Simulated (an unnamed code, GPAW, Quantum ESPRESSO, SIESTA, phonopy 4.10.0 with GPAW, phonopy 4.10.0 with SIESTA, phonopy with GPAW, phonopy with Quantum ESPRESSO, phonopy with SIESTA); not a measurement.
# AlN (Fm-3m): phonons from several programs, part 2 of 3

Aim: the phonons of AlN (Fm-3m) from the forces of several programs and bases.

Quantum ESPRESSO 7.5; DFT LDA, plane waves, GBRV ultrasoft pseudopotentials (first level; the others are named where they enter).

So far, highest frequency (cm⁻¹): step 5 (force constants by phonopy, Quantum ESPRESSO LDA (own cell)) 762.

### Step 8. From forces to phonons, GPAW LDA (own cell)

Level of this step: DFT LDA, scalar-relativistic, plane waves, GPAW PAW setups (phonopy 4.10.0 with GPAW).

File phonons.py:

```python
import numpy as np
import phonopy

ph = phonopy.load('phonopy_disp.yaml', produce_fc=False, is_nac=False)
f = np.load('forces.npy')
ph.forces = f - f.mean(axis=1, keepdims=True)
ph.produce_force_constants()
ph.symmetrize_force_constants()
ph.run_mesh([2, 2, 2], is_gamma_center=True)
for q, w, x in zip(ph.mesh.qpoints, ph.mesh.weights, ph.mesh.frequencies):
    print('q', np.round(q, 4), 'weight', w, 'THz', np.round(x, 3))
ph.run_mesh([15, 15, 15], is_gamma_center=True)
ph.run_thermal_properties(temperatures=[100, 300], cutoff_frequency=0.05)
for t, F, S, C in zip(*ph.thermal_properties.thermal_properties):
    print(f'T {t:.0f} K  F {F:.3f} kJ/mol  S {S:.3f} J/K/mol  Cv {C:.3f} J/K/mol')
```

Launch:

```console
python phonons.py
```

Output:

```text
q [0. 0. 0.] weight 1 THz [-0.    -0.     0.    14.362 14.362 14.362]
q [-0.5  0.   0. ] weight 4 THz [ 9.343  9.343 13.742 13.742 20.638 22.774]
q [-0.5 -0.5  0. ] weight 3 THz [ 9.958  9.958 14.285 17.356 17.356 21.745]
T 100 K  F 17.379 kJ/mol  S 1.564 J/K/mol  Cv 4.979 J/K/mol
T 300 K  F 15.327 kJ/mol  S 20.700 J/K/mol  Cv 32.253 J/K/mol
```

Numbers from this step:

| Quantity | Value |
| --- | --- |
| highest optical zone-centre mode (no LO-TO term) | 479.1 cm⁻¹ |
| lowest optical zone-centre mode | 479.1 cm⁻¹ |
| lowest mode on the q mesh (acoustic ones at the zone centre apart) | 311.6 cm⁻¹ |

No LO-TO term; unit eigenvectors of the mass-weighted matrix. The modes at Γ (shares of kinetic energy by element, %):

| mode | frequency (cm⁻¹) | symmetry | Al % | N % |
| --- | --- | --- | --- | --- |
| 1 | 0.0 | T1u | 66 | 34 |
| 2 | 0.0 | T1u | 66 | 34 |
| 3 | 0.0 | T1u | 66 | 34 |
| 4 | 479.1 | T1u | 34 | 66 |
| 5 | 479.1 | T1u | 34 | 66 |
| 6 | 479.1 | T1u | 34 | 66 |

Frequencies (cm⁻¹) at each irreducible wavevector; negative means imaginary. Frequencies by wavevector:

| q (fractions) | star | mode 1 | mode 2 | mode 3 | mode 4 | mode 5 | mode 6 |
| --- | --- | --- | --- | --- | --- | --- | --- |
| 0 0 0 | 1 | 0 | 0 | 0 | 479.1 | 479.1 | 479.1 |
| -0.5 0 0 | 4 | 311.6 | 311.6 | 458.4 | 458.4 | 688.4 | 759.7 |
| -0.5 -0.5 0 | 3 | 332.2 | 332.2 | 476.5 | 578.9 | 578.9 | 725.4 |

Phonopy, no LO-TO term. Phonon branches along the path, in cm⁻¹:

| point | branch 1 | branch 2 | branch 3 | branch 4 | branch 5 | branch 6 |
| --- | --- | --- | --- | --- | --- | --- |
| Γ | 0 | 0 | 0 | 479 | 479 | 479 |
| halfway | 287 | 287 | 408 | 533 | 533 | 595 |
| X | 332 | 332 | 476 | 579 | 579 | 725 |
| halfway | 327 | 379 | 477 | 567 | 598 | 715 |
| U | 313 | 472 | 474 | 535 | 640 | 685 |
| jump to K | 313 | 472 | 474 | 535 | 640 | 685 |
| halfway | 204 | 341 | 452 | 505 | 552 | 643 |
| Γ | 0 | 0 | 0 | 479 | 479 | 479 |
| halfway | 209 | 209 | 474 | 474 | 480 | 640 |
| L | 312 | 312 | 458 | 458 | 688 | 760 |
| halfway | 315 | 385 | 499 | 556 | 612 | 720 |
| W | 396 | 447 | 447 | 563 | 655 | 655 |
| halfway | 364 | 378 | 475 | 572 | 602 | 705 |
| X | 332 | 332 | 476 | 579 | 579 | 725 |

The phonon branches as a text plot (rows in cm⁻¹):

```
    744 |                                      *******
    712 |          ******                     *       *      ****
    681 |         *      ******              *   ****  ***  *
    649 |        *        ***  **           *   *        ***
    617 |       *       **   *   *         *   *     ****   **
    586 |      *   *****      **  *           *              ****
    554 |     * ***     **  *****  *      *  *        *******
    522 |   ****          **     ** *    *           * **
    491 |****       *****   **  *  **********       ***  *    ***
    459 |        ***     **** *******       *********     ****
    427 |       *            **            *           *** **
    396 |      *        *      *                      *   ****
    364 |     *        *          *                  *   *   **
    332 |        ********       *         *        **  **      **
    301 |    * **        ****    * *            *******
    269 |     *              **          *    **
    237 |   *                  *  *          *
    206 |    *                  *   *       *
    174 |  **                    * *    *  *
    142 |                         *       *
    111 |  *                       ****  *
     79 | *                         *   *
     47 | *                          **
     16 |*                             *
         Γ           X  U|K            Γ         L        W     X
```

The phonon density of states has structure finer than the step of the table below, so its rows give means over 25 cm⁻¹, whole bins alone (the curve runs from -10 to 791 cm⁻¹). Peaks (cm⁻¹: height): Al 312.5: 0.0175, 478.8: 0.0103, 544.3: 0.00826, 604.8: 0.00522; N 473.8: 0.0135, 549.4: 0.0138, 604.8: 0.00811, 690.5: 0.0149.

Phonopy on the run's constants, 21x21x21 mesh, Gaussian sigma 5.7 cm-1. The phonon density of states by wavenumber; means over each step; values in 1/cm⁻¹/cell:

| wavenumber (cm⁻¹) | Al | N |
| --- | --- | --- |
| 25 | 9.7e-6 | 4.6e-6 |
| 50 | 7.6e-5 | 3.9e-5 |
| 75 | 1.5e-4 | 7.1e-5 |
| 100 | 3.3e-4 | 1.6e-4 |
| 125 | 4.6e-4 | 2.0e-4 |
| 150 | 7.3e-4 | 3.0e-4 |
| 175 | 0.00115 | 4.3e-4 |
| 200 | 0.00162 | 5.0e-4 |
| 225 | 0.00255 | 6.6e-4 |
| 250 | 0.00376 | 7.3e-4 |
| 275 | 0.00627 | 8.3e-4 |
| 300 | 0.0127 | 0.00105 |
| 325 | 0.0149 | 0.00127 |
| 350 | 0.00895 | 7.9e-4 |
| 375 | 0.00706 | 6.5e-4 |
| 400 | 0.00579 | 4.4e-4 |
| 425 | 0.00564 | 4.5e-4 |
| 450 | 0.00447 | 0.00465 |
| 475 | 0.00807 | 0.0130 |
| 500 | 0.00686 | 0.0126 |
| 525 | 0.00520 | 0.0110 |
| 550 | 0.00726 | 0.0128 |
| 575 | 0.00434 | 0.00828 |
| 600 | 0.00428 | 0.00734 |
| 625 | 0.00335 | 0.00665 |
| 650 | 0.00217 | 0.00476 |
| 675 | 0.00128 | 0.00979 |
| 700 | 3.7e-4 | 0.0129 |
| 725 | 1.6e-4 | 0.00565 |
| 750 | 3.8e-5 | 0.00202 |
| 775 | 0 | 6.6e-5 |

The highest mode goes from 761.8 cm⁻¹ in the first level to 759.7 cm⁻¹, in a cell 0.1 % larger, which alone would push it that way.

### Step 9. Side by side: Quantum ESPRESSO LDA GBRV ultrasoft 45 (own cell) and GPAW LDA 650 (own cell)

Modes are matched by rank at each shared wavevector, so modes of unlike symmetry can be paired where their order differs.

Numbers from this step:

```yaml
root_mean_square_difference: 1.74 cm⁻¹
largest_difference: 3.52 cm⁻¹
root_mean_square_difference_on_the_path: 1.4 cm⁻¹
largest_difference_on_the_path: 3.6 cm⁻¹
```

The 12 of 15 modes that differ most. Frequencies side by side:

| q (reciprocal lattice) | mode | Quantum ESPRESSO LDA GBRV ultrasoft 45 (own cell) (cm⁻¹) | GPAW LDA 650 (own cell) (cm⁻¹) |
| --- | --- | --- | --- |
| 0 0 0 | 4 | 476.7 | 479.1 |
| 0 0 0 | 5 | 476.7 | 479.1 |
| 0 0 0 | 6 | 476.7 | 479.1 |
| -0.5 0 0 | 1 | 310.2 | 311.6 |
| -0.5 0 0 | 2 | 310.2 | 311.6 |
| -0.5 0 0 | 5 | 685.9 | 688.4 |
| -0.5 0 0 | 6 | 761.8 | 759.7 |
| -0.5 -0.5 0 | 1 | 332.6 | 332.2 |
| -0.5 -0.5 0 | 3 | 475.8 | 476.5 |
| -0.5 -0.5 0 | 4 | 579.6 | 578.9 |
| -0.5 -0.5 0 | 5 | 579.6 | 578.9 |
| -0.5 -0.5 0 | 6 | 728.9 | 725.4 |

Lines: Quantum ESPRESSO LDA GBRV ultrasoft 45 (own cell). The phonon branches at the labelled points (cm⁻¹):

| point | branch 1 | branch 2 | branch 3 | branch 4 | branch 5 | branch 6 |
| --- | --- | --- | --- | --- | --- | --- |
| Γ | 0 | 0 | 0 | 477 | 477 | 477 |
| halfway | 288 | 288 | 406 | 532 | 532 | 597 |
| X | 333 | 333 | 476 | 580 | 580 | 729 |
| halfway | 327 | 379 | 476 | 568 | 599 | 718 |
| U | 312 | 471 | 473 | 536 | 641 | 688 |
| K | 312 | 471 | 473 | 536 | 641 | 688 |
| halfway | 203 | 341 | 451 | 504 | 551 | 644 |
| Γ | 0 | 0 | 0 | 477 | 477 | 477 |
| halfway | 209 | 209 | 473 | 473 | 480 | 639 |
| L | 310 | 310 | 459 | 459 | 686 | 762 |
| halfway | 314 | 384 | 500 | 558 | 610 | 722 |
| W | 395 | 446 | 446 | 565 | 657 | 657 |
| halfway | 364 | 378 | 474 | 573 | 603 | 708 |
| X | 333 | 333 | 476 | 580 | 580 | 729 |

The same for GPAW LDA 650 (own cell):

| point | branch 1 | branch 2 | branch 3 | branch 4 | branch 5 | branch 6 |
| --- | --- | --- | --- | --- | --- | --- |
| Γ | 0 | 0 | 0 | 479 | 479 | 479 |
| X | 332 | 332 | 476 | 579 | 579 | 725 |
| U | 313 | 472 | 474 | 535 | 640 | 685 |
| K | 313 | 472 | 474 | 535 | 640 | 685 |
| Γ | 0 | 0 | 0 | 479 | 479 | 479 |
| L | 312 | 312 | 458 | 458 | 688 | 760 |
| W | 396 | 447 | 447 | 563 | 655 | 655 |
| X | 332 | 332 | 476 | 579 | 579 | 725 |

The first set of phonon branches as a text plot (rows in cm⁻¹):

```
    746 |                                       ******
    714 |          ******                     **      *      ****
    682 |         *      ******              *   ***   ***  *
    651 |        *        ***  **           *   *   *    ***
    619 |       *       **   *   *             *     ****   **
    587 |      *   *****      **  *        *  *               ***
    555 |     * ***    ***  *****  *      *           ** *****
    524 |   ****          **     ** *    *   *       * **
    492 |*****              *   *  ******   *       ***  *
    460 |        **********************  ************     *******
    429 |       *            **                        *** **
    397 |      *        *      *           *          *   ****
    365 |     *        *          *                  *   *   **
    333 |        ********       *         *        **  **      **
    302 |    * **        ****    * *            *******
    270 |     *              **          *    **
    238 |   *                  *  *          *
    206 |    *                  *   *       *
    175 |  **                    * *    *  *
    143 |                         *       *
    111 |  *                       ****  *
     79 | *                         *   *
     48 | *                          **
     16 |*                             *
         Γ           X   K             Γ         L        W     X
```

Differences on the mesh leave out the acoustic modes at Γ and count each listed wavevector once.

The largest difference on the solved modes is 3.5 cm⁻¹, 0.46 % of the first level's highest frequency, between 729 and 725 cm⁻¹ as paired by rank.

### Step 10. Relaxing the cell, SIESTA LDA TZP

A level has its own equilibrium cell, which is sought here; levels that aren't relaxed below take the first one's cell. Strictly confined atomic orbitals (TZP) keep the basis small; forces then carry an error of the basis and a ripple from the real-space grid.

This step: DFT LDA, numerical atomic orbitals (TZP), PseudoDojo norm-conserving pseudopotentials converted to PSML (SIESTA 5.4.2).

File relax.py:

```python
import os
import numpy as np
from ase.io import read, write
from ase.units import Rydberg
from ase.calculators.siesta import Siesta
from ase.calculators.siesta.parameters import Species
from ase.constraints import FixSymmetry
from ase.optimize import BFGS
from ase.filters import FrechetCellFilter

def calculator(label):
    return Siesta(label='siesta', directory=label, command='mpirun -n 4 siesta < PREFIX.fdf > PREFIX.out', xc='PW92', basis_set='TZP',
                  energy_shift=0.002 * Rydberg, mesh_cutoff=800 * Rydberg, spin='non-polarized', pseudo_path=os.path.abspath('pseudo'), symlink_pseudos=True,
                  species=[Species(symbol=e, basis_set='TZP', pseudopotential=e + '.psml') for e in ['Al', 'N']],
                  fdf_arguments={'kgrid.MonkhorstPack': ['8 0 0 0.0', '0 8 0 0.0', '0 0 8 0.0'], 'SCF.DM.Tolerance': 1e-6, 'MaxSCFIterations': 200, 'SCF.MustConverge': True,
                                 'ElectronicTemperature': '0.01 eV', 'SCF.Mixer.Weight': 0.2, 'SCF.Mixer.History': 8, 'Diag.ParallelOverK': True,
                                 'Grid.CellSampling': ['0.5 0.5 0.0', '0.5 0.0 0.5', '0.0 0.5 0.5']})

atoms = read('POSCAR')
atoms.set_constraint(FixSymmetry(atoms, symprec=1e-3))
atoms.calc = calculator('relax')
opt = BFGS(FrechetCellFilter(atoms), trajectory='relax.traj')
if not opt.run(fmax=0.002, steps=80):
    raise RuntimeError('relaxation not converged')
print('cell', atoms.cell.cellpar().round(4), 'volume per atom', round(atoms.get_volume() / len(atoms), 4))
```

File POSCAR:

```
Al N 
 1.0000000000000000
    -2.0087843999999997    0.0000000000000000    2.0087843999999997
     0.0000000000000000    2.0087843999999997    2.0087843999999997
    -2.0087843999999997    2.0087843999999997    0.0000000000000000
 Al  N  
   1   1
Direct
  0.5000000000000000  0.5000000000000000  0.5000000000000000
 -0.0000000000000000  0.0000000000000000 -0.0000000000000000
```

Launch:

```console
python relax.py
```

Output:

```text
[clock times left out]
Step          Energy          fmax
BFGS:    0     -349.109669        0.031878
BFGS:    1     -349.109709        0.022394
BFGS:    2     -349.109746        0.000138
cell [ 2.8387  2.8387  2.8387 60.     60.     60.    ] volume per atom 8.0873
```

No atom moved by 0.005 Å in the relaxation.

Numbers from this step:

```yaml
volume_per_atom: 8.087 Å³
```

Its volume is 0.2 % below that of the first level.

### Step 11. Forces on displaced supercells, SIESTA LDA TZP (own cell)

File forces.py:

```python
import os
import numpy as np
from ase.io import read, write
from ase.units import Rydberg
from ase.calculators.siesta import Siesta
from ase.calculators.siesta.parameters import Species
from glob import glob

def calculator(label):
    return Siesta(label='siesta', directory=label, command='mpirun -n 4 siesta < PREFIX.fdf > PREFIX.out', xc='PW92', basis_set='TZP',
                  energy_shift=0.002 * Rydberg, mesh_cutoff=800 * Rydberg, spin='non-polarized', pseudo_path=os.path.abspath('pseudo'), symlink_pseudos=True,
                  species=[Species(symbol=e, basis_set='TZP', pseudopotential=e + '.psml') for e in ['Al', 'N']],
                  fdf_arguments={'kgrid.MonkhorstPack': ['4 0 0 0.0', '0 4 0 0.0', '0 0 4 0.0'], 'SCF.DM.Tolerance': 1e-6, 'MaxSCFIterations': 200, 'SCF.MustConverge': True,
                                 'ElectronicTemperature': '0.01 eV', 'SCF.Mixer.Weight': 0.2, 'SCF.Mixer.History': 8, 'Diag.ParallelOverK': True,
                                 'Grid.CellSampling': ['0.5 0.5 0.0', '0.5 0.0 0.5', '0.0 0.5 0.5']})

forces = []
for name in sorted(glob('POSCAR-*')):
    atoms = read(name, format='vasp')
    atoms.calc = calculator(name.replace('POSCAR', 'disp'))
    forces.append(atoms.get_forces())
    print(name, 'energy', round(atoms.get_potential_energy(), 6), 'eV  largest force', round(float(abs(forces[-1]).max()), 5), 'eV/A', flush=True)
np.save('forces.npy', np.array(forces))
```

File POSCAR:

```
Al N 
 1.0000000000000000
    -2.0072475000000005    0.0000000000000000    2.0072475000000010
     0.0000000000000000    2.0072475000000010    2.0072475000000005
    -2.0072475000000005    2.0072475000000010    0.0000000000000000
 Al  N  
   1   1
Direct
  0.5000000000000001  0.5000000000000000  0.5000000000000000
  0.0000000000000000  0.0000000000000000 -0.0000000000000000
```

File displace.py:

```python
import phonopy
from phonopy.interface.calculator import read_crystal_structure, write_supercells_with_displacements

cell, info = read_crystal_structure('POSCAR', interface_mode='vasp')
ph = phonopy.Phonopy(cell, supercell_matrix=[2, 2, 2], primitive_matrix='P')
ph.generate_displacements(distance=0.02)
write_supercells_with_displacements('vasp', ph.supercell, ph.supercells_with_displacements)
ph.save('phonopy_disp.yaml')
print(len(ph.supercells_with_displacements), 'displaced supercells of', len(ph.supercell), 'atoms')
```

Launch:

```console
python displace.py
python forces.py
```

Output:

```text
POSCAR-001 energy -2792.874277 eV  largest force 0.26105 eV/A
POSCAR-002 energy -2792.874491 eV  largest force 0.24572 eV/A
```

Numbers from this step:

* net force left over, by displaced cell: 2.00e-5, 4.00e-5 eV/Å

The largest force components lie between 0.25 and 0.26 eV/Å.

### Step 12. From forces to phonons, SIESTA LDA TZP (own cell)

phonons.py is that of step 8.

Launch:

```console
python phonons.py
```

Output:

```text
q [0. 0. 0.] weight 1 THz [-0.     0.     0.    14.539 14.539 14.539]
q [-0.5  0.   0. ] weight 4 THz [ 9.586  9.586 13.882 13.882 20.711 22.915]
q [-0.5 -0.5  0. ] weight 3 THz [10.105 10.105 14.396 17.619 17.619 22.098]
T 100 K  F 17.588 kJ/mol  S 1.483 J/K/mol  Cv 4.772 J/K/mol
T 300 K  F 15.592 kJ/mol  S 20.269 J/K/mol  Cv 31.957 J/K/mol
```

Worked out from the results:

```yaml
highest_optical_zone_centre_mode_no_lo_to_term: 485.0 cm⁻¹
lowest_optical_zone_centre_mode: 485.0 cm⁻¹
lowest_mode_on_the_q_mesh_acoustic_ones_at_the_zone_centre_apart: 319.8 cm⁻¹
```

No LO-TO term; unit eigenvectors of the mass-weighted matrix. The modes at Γ (shares of kinetic energy by element, %):

| mode | frequency (cm⁻¹) | symmetry | Al % | N % |
| --- | --- | --- | --- | --- |
| 1 | 0.0 | T1u | 66 | 34 |
| 2 | 0.0 | T1u | 66 | 34 |
| 3 | 0.0 | T1u | 66 | 34 |
| 4 | 485.0 | T1u | 34 | 66 |
| 5 | 485.0 | T1u | 34 | 66 |
| 6 | 485.0 | T1u | 34 | 66 |

Frequencies (cm⁻¹) at each irreducible wavevector; negative means imaginary. Frequencies by wavevector:

| q (fractions) | star | mode 1 | mode 2 | mode 3 | mode 4 | mode 5 | mode 6 |
| --- | --- | --- | --- | --- | --- | --- | --- |
| 0 0 0 | 1 | 0 | 0 | 0 | 485 | 485 | 485 |
| -0.5 0 0 | 4 | 319.8 | 319.8 | 463 | 463 | 690.8 | 764.4 |
| -0.5 -0.5 0 | 3 | 337.1 | 337.1 | 480.2 | 587.7 | 587.7 | 737.1 |

The highest mode goes from 761.8 cm⁻¹ in the first level to 764.4 cm⁻¹, in a cell 0.2 % smaller, which alone would push it that way.

### Step 13. Side by side: Quantum ESPRESSO LDA GBRV ultrasoft 45 (own cell) and SIESTA LDA TZP (own cell)

Modes are paired by rank here, not by symmetry.

Numbers from this step:

```
root-mean-square difference             : 6.93 cm⁻¹
largest difference                      : 9.57 cm⁻¹
root-mean-square difference on the path : 6.2 cm⁻¹
largest difference on the path          : 9.6 cm⁻¹
```

The 12 of 15 modes that differ most. Frequencies side by side:

| q (reciprocal lattice) | mode | Quantum ESPRESSO LDA GBRV ultrasoft 45 (own cell) (cm⁻¹) | SIESTA LDA TZP (own cell) (cm⁻¹) |
| --- | --- | --- | --- |
| 0 0 0 | 4 | 476.7 | 485 |
| 0 0 0 | 5 | 476.7 | 485 |
| 0 0 0 | 6 | 476.7 | 485 |
| -0.5 0 0 | 1 | 310.2 | 319.8 |
| -0.5 0 0 | 2 | 310.2 | 319.8 |
| -0.5 0 0 | 3 | 458.6 | 463 |
| -0.5 0 0 | 5 | 685.9 | 690.8 |
| -0.5 -0.5 0 | 1 | 332.6 | 337.1 |
| -0.5 -0.5 0 | 2 | 332.6 | 337.1 |
| -0.5 -0.5 0 | 4 | 579.6 | 587.7 |
| -0.5 -0.5 0 | 5 | 579.6 | 587.7 |
| -0.5 -0.5 0 | 6 | 728.9 | 737.1 |

[end of part 2 of 3]

[Host names and launcher messages were left out of these logs when they were recorded.]

[Logs are printed without paths, hosts, clocks, repeated set-up lines and the standing remarks that a program may print on its own settings, such as how far it seeks lower states.]

[Hosts, paths, dates, database ids (printed as entryN), source tags and the programs' standing remarks are cut or masked in the printed files.]
